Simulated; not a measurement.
## SmScO3 (Pnma): phonons and vibrational spectra

Wanted: phonon frequencies of SmScO3 (Pnma) and what follows from them.

Method: DFT PBEsol+U, scalar-relativistic, plane waves, PAW; PAW set soft_1.

Report form: the programs' logs are mostly left out.

In doubt: a part-filled 4f shell, where there is one, can sit in one of many states (steps 2, 3, 4, 5, 7, 8, 9), so energies may not be the lowest and differences between runs may mislead; derivatives with an open 4f shell can jump between states (steps 2, 3, 4, 5, 7, 8, 9), which bears on forces and vibrations.

### Step 1. The structure

Symmetry: Pnma, No. 62, orthorhombic system. Conventional cell: a = 5.762 Å, b = 7.967 Å, c = 5.534 Å, α = 90.00°, β = 90.00°, γ = 90.00°. Nearest to Sm lie 8 O at 2.31 to 2.85 Å. Nearest to Sc lie 6 O at 2.07 to 2.13 Å. O has 2 Sc at 2.07 to 2.13 Å and 3 Sm at 2.33 to 2.85 Å nearest. O has 2 Sc at 2.10 Å and 2 Sm at 2.31 to 2.38 Å nearest. Farther neighbours and most contacts between anions are not listed.

### Step 2. A magnetic order at the starting cell, magnetic order ferromagnetic

Phonons depend on the magnetic state, so simple orders are compared first, at the starting cell. This run starts ferromagnetic.

The input, input.yaml:

```yaml
crystal:
  lattice:
    - [5.7622, 0.0, 0.0]
    - [0.0, 7.9674, 0.0]
    - [0.0, 0.0, 5.5343]
  atoms:
    - { symbol: Sm, position: [0.9431, 0.25, 0.0146], spin: 5.0 }
    - { symbol: Sm, position: [0.0569, 0.75, 0.9854], spin: 5.0 }
    - { symbol: Sm, position: [0.5569, 0.75, 0.5146], spin: 5.0 }
    - { symbol: Sm, position: [0.4431, 0.25, 0.4854], spin: 5.0 }
    - { symbol: Sc, position: [0.5, 0.0, 0.0] }
    - { symbol: Sc, position: [0.5, 0.5, 0.0] }
    - { symbol: Sc, position: [0.0, 0.0, 0.5] }
    - { symbol: Sc, position: [0.0, 0.5, 0.5] }
    - { symbol: O, position: [0.3056, 0.9394, 0.6986] }
    - { symbol: O, position: [0.6944, 0.4394, 0.3014] }
    - { symbol: O, position: [0.1944, 0.0606, 0.1986] }
    - { symbol: O, position: [0.8056, 0.5606, 0.8014] }
    - { symbol: O, position: [0.6944, 0.0606, 0.3014] }
    - { symbol: O, position: [0.3056, 0.5606, 0.6986] }
    - { symbol: O, position: [0.8056, 0.9394, 0.8014] }
    - { symbol: O, position: [0.1944, 0.4394, 0.1986] }
    - { symbol: O, position: [0.5488, 0.25, 0.8882] }
    - { symbol: O, position: [0.4512, 0.75, 0.1118] }
    - { symbol: O, position: [0.9512, 0.75, 0.3882] }
    - { symbol: O, position: [0.0488, 0.25, 0.6118] }
kpoints:
  mp_grid: { grid: [6, 4, 6] }
hamiltonian:
  xc: pbesol
  hubbard:
    sites: [{ species: Sm, l: f, u_eff: 6.0 }]
    projectors: ortho-atomic
  pseudopotentials: { kind: paw, paw: { folder: soft_1 }, xc_functional: pbe }
scf:
  occupations: { method: gaussian, width: 0.05 }
  max_iter: 100
output:
  forces: true
  stress: true
  eigenvalues: true
  populations: true
magnetization:
  spin_polarized: true
```

On the command line:

```
dft run input.yaml --threads 16 --pin off --max-ram 61440MiB --backend cuda --events-out ev --progress --plain --runs-dir out --max-vram 78GiB
```

Run time: 1.9 min. Hardware: 1 × NVIDIA GB200 with 16 threads of Arm Neoverse V2, shared host; peak memory 5.6 GiB; 22 min of CPU time.

This step gave:

| Quantity | Value |
| --- | --- |
| magnetization | 20.00 μB |
| absolute magnetization | 20.59 μB |
| pressure | -1.816 GPa |
| gap on the k-mesh | 2.432 eV |
| volume per atom | 12.70 Å³ |
| gap by spin | 2.432, 4.341 eV |
| direct gap on mesh | 2.435 eV |

At this level the gap is 2.43 eV on the k-mesh of the self-consistent run, which can miss the band edges. The cell carries a net spin moment of 20.00 μB and an absolute one of 20.59 μB.

### Step 3. A magnetic order at the starting cell, magnetic order antiferromagnetic within the cell

Phonons depend on the magnetic state, so simple orders are compared first, at the starting cell. This run starts antiferromagnetic within the cell.

Edit input.yaml of step 2 so:

```diff
@@ -8,4 +8,4 @@
     - { symbol: Sm, position: [0.0569, 0.75, 0.9854], spin: 5.0 }
-    - { symbol: Sm, position: [0.5569, 0.75, 0.5146], spin: 5.0 }
-    - { symbol: Sm, position: [0.4431, 0.25, 0.4854], spin: 5.0 }
+    - { symbol: Sm, position: [0.5569, 0.75, 0.5146], spin: -5.0 }
+    - { symbol: Sm, position: [0.4431, 0.25, 0.4854], spin: -5.0 }
     - { symbol: Sc, position: [0.5, 0.0, 0.0] }
```

It took 1.7 min on 1 × NVIDIA GB200 with 16 threads; peak memory 5.3 GiB.

The cell carries a net spin moment of 0.00 μB and an absolute one of 20.49 μB, so the moments cancel.

### Step 4. A magnetic order at the starting cell, magnetic order antiferromagnetic within the cell

Edit input.yaml of step 3 so:

```diff
@@ -7,4 +7,4 @@
     - { symbol: Sm, position: [0.9431, 0.25, 0.0146], spin: 5.0 }
-    - { symbol: Sm, position: [0.0569, 0.75, 0.9854], spin: 5.0 }
-    - { symbol: Sm, position: [0.5569, 0.75, 0.5146], spin: -5.0 }
+    - { symbol: Sm, position: [0.0569, 0.75, 0.9854], spin: -5.0 }
+    - { symbol: Sm, position: [0.5569, 0.75, 0.5146], spin: 5.0 }
     - { symbol: Sm, position: [0.4431, 0.25, 0.4854], spin: -5.0 }
```

Wall time 1.8 min (1 × NVIDIA GB200 with 16 threads); peak memory 5.3 GiB; 21 min of CPU time.

The cell carries a net spin moment of 0.00 μB and an absolute one of 20.45 μB, so the moments cancel.

### Step 5. A magnetic order at the starting cell, magnetic order antiferromagnetic within the cell

Edit input.yaml of step 4 so:

```diff
@@ -8,4 +8,4 @@
     - { symbol: Sm, position: [0.0569, 0.75, 0.9854], spin: -5.0 }
-    - { symbol: Sm, position: [0.5569, 0.75, 0.5146], spin: 5.0 }
-    - { symbol: Sm, position: [0.4431, 0.25, 0.4854], spin: -5.0 }
+    - { symbol: Sm, position: [0.5569, 0.75, 0.5146], spin: -5.0 }
+    - { symbol: Sm, position: [0.4431, 0.25, 0.4854], spin: 5.0 }
     - { symbol: Sc, position: [0.5, 0.0, 0.0] }
```

Elapsed: 1.7 min, on 1 × NVIDIA GB200 with 16 threads; peak memory 5.2 GiB; 20 min of CPU time.

The cell carries a net spin moment of 0.00 μB and an absolute one of 20.53 μB, so the moments cancel.

### Step 6. The orders compared

An antiferromagnetic start is carried into the relaxation if it ends more than 3 meV per atom below the ferromagnetic start.

Numbers from this step:

```
start carried on : ferromagnetic
```

Orders, by row:

| starting order | atoms | energy from the first start (meV/atom) | largest moment (μB) | gap on mesh (eV) | net moment of the cell (μB) | order kept |
| --- | --- | --- | --- | --- | --- | --- |
| ferromagnetic | 20 | 0 | 4.87 | 2.43 | 20 | yes |
| antiferromagnetic within the cell | 20 | -0.1 | 4.87 | 2.46 | 0 | yes |
| antiferromagnetic within the cell | 20 | 0 | 4.87 | 2.47 | 0 | yes |
| antiferromagnetic within the cell | 20 | 0 | 4.87 | 2.45 | 0 | yes |

The start carried on is the ferromagnetic one.

### Step 7. Relaxation

Harmonic phonons are second derivatives at a point where the forces vanish, and they are wanted at zero stress, so atoms and cell are relaxed first.

Edit input.yaml of step 5 so:

```diff
@@ -6,6 +6,6 @@
   atoms:
-    - { symbol: Sm, position: [0.9431, 0.25, 0.0146], spin: 5.0 }
-    - { symbol: Sm, position: [0.0569, 0.75, 0.9854], spin: -5.0 }
-    - { symbol: Sm, position: [0.5569, 0.75, 0.5146], spin: -5.0 }
-    - { symbol: Sm, position: [0.4431, 0.25, 0.4854], spin: 5.0 }
+    - { symbol: Sm, position: [0.9431, 0.25, 0.0146], spin: 5.36 }
+    - { symbol: Sm, position: [0.0569, 0.75, 0.9854], spin: 5.36 }
+    - { symbol: Sm, position: [0.5569, 0.75, 0.5146], spin: 5.36 }
+    - { symbol: Sm, position: [0.4431, 0.25, 0.4854], spin: 5.36 }
     - { symbol: Sc, position: [0.5, 0.0, 0.0] }
@@ -27,3 +27,3 @@
 kpoints:
-  mp_grid: { grid: [6, 4, 6] }
+  mp_grid: { grid: [4, 4, 4] }
 hamiltonian:
@@ -35,4 +35,3 @@
 scf:
-  occupations: { method: gaussian, width: 0.05 }
-  max_iter: 100
+  occupations: { method: gaussian, width: 0.02 }
 output:
@@ -44 +43,6 @@
   spin_polarized: true
+relax:
+  adjacent_minimum: "off"
+  f_tol: 0.005
+  max_steps: 80
+  cell: { stress_tol: 0.05 }
```

Elapsed: 50 s, on 1 × NVIDIA GB200 with 16 threads; peak memory 2.7 GiB.

Relaxation path:

| step | energy less that of the first step (eV) | largest force component (eV/Å) | pressure (GPa) | volume (Å³) |
| --- | --- | --- | --- | --- |
| 1 | 0.0000 | 0.2274 | -1.82 | 254.08 |
| 2 | -0.0419 | 0.2297 | 0.77 | 249.95 |
| 3 | -0.0657 | 0.0591 | 0.16 | 250.85 |
| 4 | -0.0669 | 0.0540 | 0.09 | 250.75 |
| 5 | -0.0696 | 0.0125 | -0.02 | 250.98 |
| 6 | -0.0697 | 0.0029 | -0.03 | 251.01 |
| 7 | -0.0636 | 0.0029 | -0.08 | 251.01 |
| 8 | -0.0639 | 0.0004 | 0.00 | 250.90 |
| 9 | -0.0637 | 0.0004 | 0.00 | 250.90 |

The log counts 2 steps on a newly chosen plane-wave basis, not all of them marked here; energy and pressure can jump at such steps.

Forces are held to the 8 operations that the run works with; a distortion that breaks them can't arise in this run.

| conventional cell, symmetrised | before | after | change |
| --- | --- | --- | --- |
| a (Å) | 5.762 | 5.745 | -0.3 % |
| b (Å) | 7.967 | 7.919 | -0.6 % |
| c (Å) | 5.534 | 5.515 | -0.3 % |
| volume (Å³/atom) | 12.70 | 12.54 | -1.3 % |

The atoms that moved most (Å, as changes of fractional coordinates times the final cell):

| atom | dx | dy | dz | length |
| --- | --- | --- | --- | --- |
| O18 | 0.024 | 0.000 | 0.015 | 0.029 |
| O17 | -0.024 | 0.000 | -0.015 | 0.029 |
| O20 | -0.024 | 0.000 | 0.015 | 0.029 |
| O19 | 0.024 | 0.000 | -0.015 | 0.029 |
| O14 | -0.009 | -0.008 | -0.023 | 0.026 |
| O9 | -0.009 | 0.008 | -0.023 | 0.026 |
| O12 | -0.009 | -0.008 | 0.023 | 0.026 |
| O16 | 0.009 | 0.008 | -0.023 | 0.026 |

Numbers from this step:

* magnetization: 20 μB
* absolute magnetization: 20.59 μB
* pressure: 0.001623 GPa
* gap on the k-mesh: 2.476 eV
* volume per atom: 12.54 Å³
* gap by spin: 2.476, 4.312 eV
* direct gap on mesh: 2.484 eV

In this step the volume went from 12.70 to 12.54 Å³/atom.

### Step 8. Tight relaxation

Phonons need a cell at rest on their own settings, so the relaxation is repeated with tight tolerances on forces and stress on the k mesh and occupations of the first response run.

input.yaml, the sections that differ from step 7:

```yaml
crystal:
  lattice:
    - [5.744897923, 0.0, 0.0]
    - [0.0, 7.918940416, 0.0]
    - [0.0, 0.0, 5.5150661786]
  atoms:
    - { symbol: Sm, position: [0.9437633473, 0.25, 0.0148984048], spin: 5.35 }
    - { symbol: Sm, position: [0.0562366527, 0.75, 0.9851015952], spin: 5.35 }
    - { symbol: Sm, position: [0.5562366527, 0.75, 0.5148984048], spin: 5.35 }
    - { symbol: Sm, position: [0.4437633473, 0.25, 0.4851015952], spin: 5.35 }
    - { symbol: Sc, position: [0.5, 0.0, 0.0] }
    - { symbol: Sc, position: [0.5, 0.5, 0.0] }
    - { symbol: Sc, position: [0.0, 0.0, 0.5] }
    - { symbol: Sc, position: [0.0, 0.5, 0.5] }
    - { symbol: O, position: [0.3040141574, 0.9404478808, 0.6945138874] }
    - { symbol: O, position: [0.6959858426, 0.4404478808, 0.3054861126] }
    - { symbol: O, position: [0.1959858426, 0.0595521192, 0.1945138874] }
    - { symbol: O, position: [0.8040141574, 0.5595521192, 0.8054861126] }
    - { symbol: O, position: [0.6959858426, 0.0595521192, 0.3054861126] }
    - { symbol: O, position: [0.3040141574, 0.5595521192, 0.6945138874] }
    - { symbol: O, position: [0.8040141574, 0.9404478808, 0.8054861126] }
    - { symbol: O, position: [0.1959858426, 0.4404478808, 0.1945138874] }
    - { symbol: O, position: [0.5445801542, 0.25, 0.8854161719] }
    - { symbol: O, position: [0.4554198458, 0.75, 0.1145838281] }
    - { symbol: O, position: [0.9554198458, 0.75, 0.3854161719] }
    - { symbol: O, position: [0.0445801542, 0.25, 0.6145838281] }
relax:
  adjacent_minimum: "off"
  f_tol: 0.001
  max_steps: 60
  cell: { stress_tol: 0.01 }
# kpoints, hamiltonian, scf, output, magnetization: as in step 7
```

The job ended after 20 s (1 × NVIDIA GB200 with 16 threads; peak memory 1.9 GiB).

Little changed from the start: no atom moved by 0.005 Å and no cell edge by 0.1 %.

This step gave:

| Item | Value |
| --- | --- |
| pressure | 0.001581 GPa |

The largest force component left is 0.44 meV/Å and the pressure is 0.002 GPa, within the tolerances set. The cell now holds 12.54 Å³/atom.

### Step 9. Zone-centre response

The zone centre is the only wavevector solved here; it holds the modes that light can see, as far as symmetry allows. The response to a homogeneous field gives the Born charges and the dielectric tensor.

Edit input.yaml of step 8 so:

```diff
@@ -36,5 +36,4 @@
   occupations: { method: gaussian, width: 0.02 }
+  convergence: { dr2_threshold: 1.0e-10 }
 output:
-  forces: true
-  stress: true
   eigenvalues: true
@@ -43,6 +42,5 @@
   spin_polarized: true
-relax:
-  adjacent_minimum: "off"
-  f_tol: 0.001
-  max_steps: 60
-  cell: { stress_tol: 0.01 }
+phonons:
+  method: dfpt
+  dielectric: true
+  rigid_motions: translations
```

On the command line:

```
dft run input.yaml --threads 16 --pin off --max-ram 61440MiB --backend cuda --events-out ev --progress --plain --runs-dir out
```

Elapsed: 2.6 min, on 1 × NVIDIA GB200 with 16 threads; peak memory 13 GiB.

This step gave:

- sum-rule residual before enforcement: 4.59e-5 eV/Å²
- miss of the charge sum rule: 0.002191 e
- estimated error of the dielectric tensor: 0.01826
- estimated error of the Born charges: 0.08306 e
- point group: mmm
- highest optical mode at the zone centre (no LO-TO term): 656.7 cm⁻¹
- lowest optical zone-centre mode: 79.56 cm⁻¹
- mean high-frequency dielectric constant: 5.049
- largest Born charge (third of the trace): 4.067 e
- mean static dielectric constant: 29.78
- top of the zone-centre spectrum with the field: 656.7 cm⁻¹

Without the LO-TO term. Patterns of degenerate modes are one choice out of their space. Modes at Γ, with each element's share of the kinetic energy; the lowest 24 and highest 6 of 60:

| mode | frequency (cm⁻¹) | symmetry | Sm % | Sc % | O % |
| --- | --- | --- | --- | --- | --- |
| 1 | 0.0 | acoustic | 62 | 18 | 20 |
| 2 | 0.0 | acoustic | 62 | 18 | 20 |
| 3 | 0.0 | acoustic | 62 | 18 | 20 |
| 4 | 79.6 | Au | 77 | 6 | 18 |
| 5 | 98.0 | B3u | 82 | 13 | 6 |
| 6 | 105.9 | B3g | 90 | 0 | 10 |
| 7 | 108.1 | B1u | 85 | 12 | 4 |
| 8 | 110.0 | B2u | 22 | 10 | 69 |
| 9 | 110.8 | Ag | 97 | 0 | 3 |
| 10 | 115.2 | B2g | 97 | 0 | 3 |
| 11 | 122.0 | Ag | 75 | 0 | 25 |
| 12 | 125.9 | B1g | 76 | 0 | 24 |
| 13 | 150.9 | Au | 21 | 21 | 58 |
| 14 | 151.4 | B2g | 98 | 0 | 2 |
| 15 | 162.5 | B1u | 28 | 15 | 58 |
| 16 | 186.0 | B2u | 8 | 78 | 14 |
| 17 | 189.3 | B3u | 33 | 23 | 44 |
| 18 | 200.8 | B1g | 16 | 0 | 84 |
| 19 | 220.6 | Au | 0 | 87 | 13 |
| 20 | 228.7 | Ag | 25 | 0 | 75 |
| 21 | 233.0 | B3u | 6 | 50 | 44 |
| 22 | 237.4 | Au | 0 | 61 | 39 |
| 23 | 266.5 | B2g | 2 | 0 | 98 |
| 24 | 270.5 | B1u | 5 | 60 | 35 |
| 55 | 507.8 | B2g | 0 | 0 | 100 |
| 56 | 510.4 | B1u | 1 | 4 | 94 |
| 57 | 532.4 | B3u | 1 | 30 | 69 |
| 58 | 606.0 | B1g | 2 | 0 | 98 |
| 59 | 640.7 | B2g | 0 | 0 | 100 |
| 60 | 656.7 | B3g | 0 | 0 | 100 |

Displacements in mode 4 (79.6 cm⁻¹), the largest set to 1:
```
Sm1  0.00 -1.00  0.00
Sm2  0.00 -1.00  0.00
Sm3  0.00  1.00  0.00
Sm4  0.00  1.00  0.00
Sc5 -0.15 -0.05  0.47
Sc6  0.15 -0.05 -0.47
Sc7  0.15  0.05  0.47
Sc8 -0.15  0.05 -0.47
O9  -0.38 -0.36  0.88
O10  0.38 -0.36 -0.88
O11  0.38  0.36  0.88
O12 -0.38  0.36 -0.88
O13 -0.38 -0.36  0.88
O14  0.38 -0.36 -0.88
O15  0.38  0.36  0.88
O16 -0.38  0.36 -0.88
```

Displacements in mode 7 (108.1 cm⁻¹), the largest set to 1:
```
Sm1 -1.00  0.00  0.08
Sm2 -1.00  0.00  0.08
Sm3  1.00  0.00  0.08
Sm4  1.00  0.00  0.08
Sc5 -0.66 -0.18 -0.04
Sc6 -0.66  0.18 -0.04
Sc7  0.66  0.18 -0.04
Sc8  0.66 -0.18 -0.04
O9   0.24 -0.09 -0.32
O10  0.24  0.09 -0.32
O11 -0.24  0.09 -0.32
O12 -0.24 -0.09 -0.32
O13  0.24 -0.09 -0.32
O14  0.24  0.09 -0.32
O15 -0.24  0.09 -0.32
O16 -0.24 -0.09 -0.32
```

[end of part 1 of 2]

[Logs are printed without paths, hosts, clocks, repeated set-up lines and the standing remarks that a program may print on its own settings, such as how far it seeks lower states.]

[Hosts, paths, dates, database ids (printed as entryN), source tags and the programs' standing remarks are cut or masked in the printed files.]
